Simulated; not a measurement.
# Calculated records

The energy per atom of Sb (A7 rhombohedral). Symmetry: R-3m, No. 166, trigonal system. Conventional cell: a = 4.376 Å, b = 4.376 Å, c = 11.525 Å, α = 90.00°, β = 90.00°, γ = 120.00°. Nearest to Sb lie 3 Sb at 2.95 Å. The calculation used plane-wave PAW DFT, PBE; relaxation of a reference phase for chemical potentials; PAW set soft_1, with cutoff 420 eV, 11×11×11 k-mesh, smearing width 0.05 eV, PAW set soft 1. The volume per atom, start and end is 30.20 and 31.86 Å³ and the cell vectors at the end, lengths are 4.598, 4.598, 4.598 Å. It took 1 run, 29 s in all on 2 threads of Arm Neoverse V2, shared host (the runs of this entry). The cell grew by 5.5 % in volume. The energy per atom is on the program's own zero and has a meaning only in differences between runs alike.

[Hosts, paths, dates, database ids (printed as entryN), source tags and the programs' standing remarks are cut or masked in the printed files.]
